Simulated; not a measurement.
# Magnetic state of EuP3 from several starts

Does EuP3 prefer parallel or opposed moments?

Method: LDA with U = 7.8 eV on Eu f; plane-wave spin-polarised DFT, collinear, default PAW files, self-consistent single point.

Most raw output is cut from this account.

## (1) The starting structure

It takes space group C2/m (No. 12, monoclinic). Conventional cell: a = 8.956 Å, b = 7.241 Å, c = 5.575 Å, α = 90.00°, β = 112.86°, γ = 90.00°. Nearest to Eu lie 10 P at 2.96 to 3.40 Å. P has 3 P at 2.20 to 3.44 Å and 4 Eu at 2.96 to 3.40 Å nearest. Nearest to P lie 4 P at 2.20 to 3.32 Å and 2 Eu at 3.13 to 3.38 Å. Farther neighbours are not listed.

Structure file:

```cif
data_structure
_symmetry_space_group_name_H-M 'C2/m'
_symmetry_Int_Tables_number 12
_cell_length_a 8.9562
_cell_length_b 7.2406
_cell_length_c 5.5754
_cell_angle_alpha 90.000
_cell_angle_beta 112.861
_cell_angle_gamma 90.000
_cell_volume 333.15
loop_
_atom_site_label
_atom_site_type_symbol
_atom_site_symmetry_multiplicity
_atom_site_Wyckoff_symbol
_atom_site_fract_x
_atom_site_fract_y
_atom_site_fract_z
_atom_site_occupancy
Eu1 Eu 4 i 0.33701 0.50000 0.14724 1
P1 P 8 j 0.85988 0.24197 0.68388 1
P2 P 4 i 0.99283 0.50000 0.69840 1
```

## (2) Order 1, typed as ferro ++

The first start has every moment pointing the same way.

input.yaml reads:

```yaml
crystal:
  lattice:
    - [4.4780938477, -3.62029301, 0.0]
    - [4.4780938477, 3.62029301, 0.0]
    - [-2.1660159841, 0.0, 5.1374208114]
  atoms:
    - { symbol: Eu, position: [0.83700755, 0.83700755, 0.14724411], spin: 7.0 }
    - { symbol: Eu, position: [0.16299245, 0.16299245, 0.85275589], spin: 7.0 }
    - { symbol: P, position: [0.61791313, 0.10184328, 0.68387863] }
    - { symbol: P, position: [0.10184328, 0.61791313, 0.68387863] }
    - { symbol: P, position: [0.38208687, 0.89815672, 0.31612137] }
    - { symbol: P, position: [0.89815672, 0.38208687, 0.31612137] }
    - { symbol: P, position: [0.49282662, 0.49282662, 0.69839662] }
    - { symbol: P, position: [0.50717338, 0.50717338, 0.30160338] }
magnetization:
  spin_polarized: true
kpoints:
  mp_grid: { grid: [8, 8, 10] }
hamiltonian:
  xc: lda
  hubbard:
    sites: [{ species: Eu, l: f, u_eff: 7.8 }]
    projectors: ortho-atomic
scf:
  occupations: { method: fermi_dirac, width: 0.1 }
checkpoint:
  write: ground.run
  compress: false
  write_wavefunctions: false
  write_every: 100000
```

Launch:

```sh
$ dft run input.yaml --threads 4 --pin off --max-ram 8192MiB --backend cpu --events-out ev --progress --plain --runs-dir out
```

Elapsed: 3.4 min, on 4 threads of Arm Neoverse V1, shared host; peak memory 2.5 GiB; 12 min of CPU time.

Site moment by atom:

```tsv
atom	site moment (μB)
Eu1	6.87
Eu2	6.87
P3	-0.02
P4	-0.02
P5	-0.02
P6	-0.02
P7	-0.01
P8	-0.01
```

The run ends ferromagnetic, with moments up to 6.87 μB.

## (3) Order 2, typed as antiferro +−

Opposed moments come next; the k mesh has the same density, so that energies compare.

input.yaml, as its differences from that of step 2:

```diff
@@ -7,3 +7,3 @@
     - { symbol: Eu, position: [0.83700755, 0.83700755, 0.14724411], spin: 7.0 }
-    - { symbol: Eu, position: [0.16299245, 0.16299245, 0.85275589], spin: 7.0 }
+    - { symbol: Eu, position: [0.16299245, 0.16299245, 0.85275589], spin: -7.0 }
     - { symbol: P, position: [0.61791313, 0.10184328, 0.68387863] }
@@ -30 +30,6 @@
   write_every: 100000
+output:
+  write_density: true
+  write_potential: true
+  elf: true
+  volumetric_format: npy
```

Run time: 4.7 min. Hardware: 4 threads; peak memory 2.8 GiB; 19 min of CPU time.

Site moment by atom:

```tsv
atom	site moment (μB)
Eu1	6.87
Eu2	-6.87
P3	0.00
P4	0.00
P5	0.00
P6	0.00
P7	0.00
P8	0.00
```

The run ends antiferromagnetic, with moments up to 6.87 μB, 0.682 meV an atom above the first run in free energy.

Spin density in the ac plane of the conventional cell at fractional y = 0.000, with atoms of Eu and P within 0.2 Å of it.

Ten even steps from '_' (-13 e/Å³) to '@' (14 e/Å³), each cell a mean:
```
========----======================================
======::__::======================================
====--..__--======================================
======----========================================
==================================================
==================================================
==================================================
==================================================
==================================================
==================================================
==========================================++++====
======================================++**##**++==
======================================++%%@@**++==
======================================++####++====
======================================++++++======
```
Columns run along a (9.0 Å), rows up along c (5.6 Å), edges of the conventional cell, whose origin can differ from the input's. Atoms in or near the plane, at fractional coordinates: Eu at (0.84, 0.15), Eu at (0.16, 0.85), P at (0.49, 0.70), P at (0.51, 0.30).

Valence density in the ac plane of the conventional cell at fractional y = 0.000, with atoms of Eu and P within 0.2 Å of it. It is the smooth field of the valence electrons, not physical close to the nuclei.

Ten steps, logarithmic in the rise over the least value, from '0' (0 e/Å³) to '9' (13 e/Å³), each cell a mean:
```
0146876310001111112332100
1368986310112332111110000
1479985201233333100000000
2468753112332333100000000
1345421012320232100000000
0122100012333331000000000
0000000012334321000000000
0000000001233332100000000
0000000001234333210000110
0000000001232233210023331
1000000002331133111356652
1000000012333332112589863
0000000012333211014799852
0001122111222100025798741
0013554211111000124676410
```
Columns run along a (9.0 Å), rows up along c (5.6 Å), edges of the conventional cell, whose origin can differ from the input's. Atoms in or near the plane, at fractional coordinates: Eu at (0.84, 0.15), Eu at (0.16, 0.85), P at (0.49, 0.70), P at (0.51, 0.30).

ELF in the ac plane of the conventional cell at fractional y = 0.000, with atoms of Eu and P within 0.2 Å of it. It is the smooth field of the valence electrons, not physical close to the nuclei.

Ten even steps from '0' (0.02) to '9' (0.95), each cell a mean:
```
0157777410113566213553100
0475257400246899510110000
1673266202466899720000100
1677773014630389720001110
1467630035510287410001110
0132100136523675200001110
0000000135678874200000100
0000000024689875310000000
0011000013688656420000110
0011100014772036520024541
0011100037850046310367763
0011000159983454202765773
0000000149998642015731673
0000232126886310026745751
0014676312432111026777520
```
Columns run along a (9.0 Å), rows up along c (5.6 Å), edges of the conventional cell, whose origin can differ from the input's. Atoms in or near the plane, at fractional coordinates: Eu at (0.84, 0.15), Eu at (0.16, 0.85), P at (0.49, 0.70), P at (0.51, 0.30).

## (4) Order 3, typed as antiferro q=(0,1/2,0) +−+−

Wavevectors q are in fractions of the reciprocal vectors of the first cell as typed.

The cell is doubled to 16 atoms to hold this order.

input.yaml reads:

```yaml
crystal:
  lattice:
    - [4.4780938477, -3.62029301, 0.0]
    - [8.9561876954, 7.24058602, 0.0]
    - [-2.1660159841, 0.0, 5.1374208114]
  atoms:
    - { symbol: Eu, position: [0.83700755, 0.418503775, 0.14724411], spin: 7.0 }
    - { symbol: Eu, position: [0.83700755, 0.918503775, 0.14724411], spin: -7.0 }
    - { symbol: Eu, position: [0.16299245, 0.081496225, 0.85275589], spin: 7.0 }
    - { symbol: Eu, position: [0.16299245, 0.581496225, 0.85275589], spin: -7.0 }
    - { symbol: P, position: [0.61791313, 0.05092164, 0.68387863] }
    - { symbol: P, position: [0.61791313, 0.55092164, 0.68387863] }
    - { symbol: P, position: [0.10184328, 0.308956565, 0.68387863] }
    - { symbol: P, position: [0.10184328, 0.808956565, 0.68387863] }
    - { symbol: P, position: [0.38208687, 0.44907836, 0.31612137] }
    - { symbol: P, position: [0.38208687, 0.94907836, 0.31612137] }
    - { symbol: P, position: [0.89815672, 0.191043435, 0.31612137] }
    - { symbol: P, position: [0.89815672, 0.691043435, 0.31612137] }
    - { symbol: P, position: [0.49282662, 0.24641331, 0.69839662] }
    - { symbol: P, position: [0.49282662, 0.74641331, 0.69839662] }
    - { symbol: P, position: [0.50717338, 0.25358669, 0.30160338] }
    - { symbol: P, position: [0.50717338, 0.75358669, 0.30160338] }
magnetization:
  spin_polarized: true
kpoints:
  mp_grid: { grid: [8, 4, 10] }
hamiltonian:
  xc: lda
  hubbard:
    sites: [{ species: Eu, l: f, u_eff: 7.8 }]
    projectors: ortho-atomic
scf:
  occupations: { method: fermi_dirac, width: 0.1 }
checkpoint:
  write: ground.run
  compress: false
  write_wavefunctions: false
  write_every: 100000
```

Wall time 6.5 min (4 threads); peak memory 6.9 GiB.

Residual by cycle:

cycle, log10 residual and a bar from the least value:
```
        1        1.1 ##############################
        2        0.7 ###########################
        3        0.2 #######################
        4       -1.1 ##############
        5       -1.7 ##########
        6       -3.1 
        7       -2.8 ##
```

The run was cut off at its time limit.

After 7 cycles the residual stands at 0.0017.

## (5) Order 4, typed as antiferro q=(1/2,1/2,1/2) +−+−

A self-consistent run from these starting moments shows which magnetic state they lead to.

This order needs a doubled cell of 16 atoms.

input.yaml reads:

```yaml
crystal:
  lattice:
    - [8.9561876954, -7.24058602, 0.0]
    - [8.9561876954, 0.0, 0.0]
    - [2.3120778636, -3.62029301, 5.1374208114]
  atoms:
    - { symbol: Eu, position: [0.926377945, 0.83700755, 0.14724411], spin: 7.0 }
    - { symbol: Eu, position: [0.426377945, 0.83700755, 0.14724411], spin: -7.0 }
    - { symbol: Eu, position: [0.573622055, 0.16299245, 0.85275589], spin: 7.0 }
    - { symbol: Eu, position: [0.073622055, 0.16299245, 0.85275589], spin: -7.0 }
    - { symbol: P, position: [0.91609561, 0.10184328, 0.68387863] }
    - { symbol: P, position: [0.41609561, 0.10184328, 0.68387863] }
    - { symbol: P, position: [0.40002576, 0.61791313, 0.68387863] }
    - { symbol: P, position: [0.90002576, 0.61791313, 0.68387863] }
    - { symbol: P, position: [0.58390439, 0.89815672, 0.31612137] }
    - { symbol: P, position: [0.08390439, 0.89815672, 0.31612137] }
    - { symbol: P, position: [0.09997424, 0.38208687, 0.31612137] }
    - { symbol: P, position: [0.59997424, 0.38208687, 0.31612137] }
    - { symbol: P, position: [0.65080169, 0.49282662, 0.69839662] }
    - { symbol: P, position: [0.15080169, 0.49282662, 0.69839662] }
    - { symbol: P, position: [0.84919831, 0.50717338, 0.30160338] }
    - { symbol: P, position: [0.34919831, 0.50717338, 0.30160338] }
magnetization:
  spin_polarized: true
kpoints:
  mp_grid: { grid: [9, 9, 9] }
hamiltonian:
  xc: lda
  hubbard:
    sites: [{ species: Eu, l: f, u_eff: 7.8 }]
    projectors: ortho-atomic
scf:
  occupations: { method: fermi_dirac, width: 0.1 }
checkpoint:
  write: ground.run
  compress: false
  write_wavefunctions: false
  write_every: 100000
```

The job ended after 4.8 min (4 threads; peak memory 7.5 GiB).

The run ends antiferromagnetic, with moments up to 6.87 μB, 0.138 meV an atom below the first run in free energy.

## (6) Run 5 (antiferro q=(1/2,1/2,0) +−+−)

This order needs a doubled cell of 16 atoms.

This run holds the same structure in another cell (c 6.697 → 5.575 Å, α 69.8 → 112.9°, β 52.5 → 107.6°).

input.yaml reads:

```yaml
crystal:
  lattice:
    - [8.9561876954, -7.24058602, 0.0]
    - [8.9561876954, 0.0, 0.0]
    - [-2.1660159841, 0.0, 5.1374208114]
  atoms:
    - { symbol: Eu, position: [0.0, 0.83700755, 0.14724411], spin: 7.0 }
    - { symbol: Eu, position: [0.5, 0.83700755, 0.14724411], spin: -7.0 }
    - { symbol: Eu, position: [0.0, 0.16299245, 0.85275589], spin: 7.0 }
    - { symbol: Eu, position: [0.5, 0.16299245, 0.85275589], spin: -7.0 }
    - { symbol: P, position: [0.258034925, 0.10184328, 0.68387863] }
    - { symbol: P, position: [0.758034925, 0.10184328, 0.68387863] }
    - { symbol: P, position: [0.741965075, 0.61791313, 0.68387863] }
    - { symbol: P, position: [0.241965075, 0.61791313, 0.68387863] }
    - { symbol: P, position: [0.741965075, 0.89815672, 0.31612137] }
    - { symbol: P, position: [0.241965075, 0.89815672, 0.31612137] }
    - { symbol: P, position: [0.258034925, 0.38208687, 0.31612137] }
    - { symbol: P, position: [0.758034925, 0.38208687, 0.31612137] }
    - { symbol: P, position: [0.0, 0.49282662, 0.69839662] }
    - { symbol: P, position: [0.5, 0.49282662, 0.69839662] }
    - { symbol: P, position: [0.0, 0.50717338, 0.30160338] }
    - { symbol: P, position: [0.5, 0.50717338, 0.30160338] }
magnetization:
  spin_polarized: true
kpoints:
  mp_grid: { grid: [4, 8, 10] }
hamiltonian:
  xc: lda
  hubbard:
    sites: [{ species: Eu, l: f, u_eff: 7.8 }]
    projectors: ortho-atomic
scf:
  occupations: { method: fermi_dirac, width: 0.1 }
checkpoint:
  write: ground.run
  compress: false
  write_wavefunctions: false
  write_every: 100000
```

It took 6.5 min on 4 threads; peak memory 5.3 GiB.

The run was cut off at its time limit.

## (7) Ranking

Lowest of the starts tried; no proof of the ground state. Ranking, by row:

```tsv
typed order	final state	order kept	energy over the lowest (meV an atom)	energy (meV a magnetic atom)	largest moment (μB)	net moment (μB a cell)	atoms
antiferro q=(1/2,1/2,1/2) +-+-	antiferromagnetic	yes	0	0	6.874	0	16
ferro ++	ferromagnetic	yes	0.138	0.552	6.87	14.02	8
antiferro +-	antiferromagnetic	yes	0.82	3.28	6.87	0	8
```

## (8) Results

```
lowest state found                : antiferromagnetic (typed antiferro q=(1/2,1/2,1/2) +−+−)
largest site moment in that state : 6.87 μB
net moment a cell in that state   : 0 μB
next state                        : ferromagnetic, 0.552 meV a magnetic atom higher
```

In words: Of the runs that finished, the antiferromagnetic state from the start «antiferro q=(1/2,1/2,1/2) +−+−» lies lowest, with moments up to 6.87 μB, 0.55 meV a magnetic atom below the next, a ferromagnetic state. The two lowest states lie so close that the mesh, the functional or spin–orbit coupling could swap them. The moments on Eu change by no more than 1 % between the orders, so they keep their size. Not in the ranking, since the run did not finish: «antiferro q=(0,1/2,0) +−+−» and «antiferro q=(1/2,1/2,0) +−+−».

Caveats: The k meshes of the cells are not all equivalent, which blurs small differences. Only free energies at a smearing of 0.1 eV are compared; with states at the Fermi level the differences shift at zero width. Only 3 distinct end states were reached, which is no proof of the ground state: further patterns and wavevectors are not in the ranking. The cell is a computed entry of a database, at its computed volume; whether it is the phase that this substance takes at low temperature was not checked, so the results belong to this structure alone. The 4f shell is half filled, so it carries no orbital moment to first order.

[Logs and program files are shortened in this print: banners, set-up blocks, solver, clock and traceback lines can be left out without a mark of their own.]

[Logs are printed without paths, hosts, clocks, repeated set-up lines and the standing remarks that a program may print on its own settings, such as how far it seeks lower states.]

[Hosts, paths, dates, database ids (printed as entryN), source tags and the programs' standing remarks are cut or masked in the printed files.]

[Where a cell is said to come from a database of computed structures, the database is the Materials Project.]
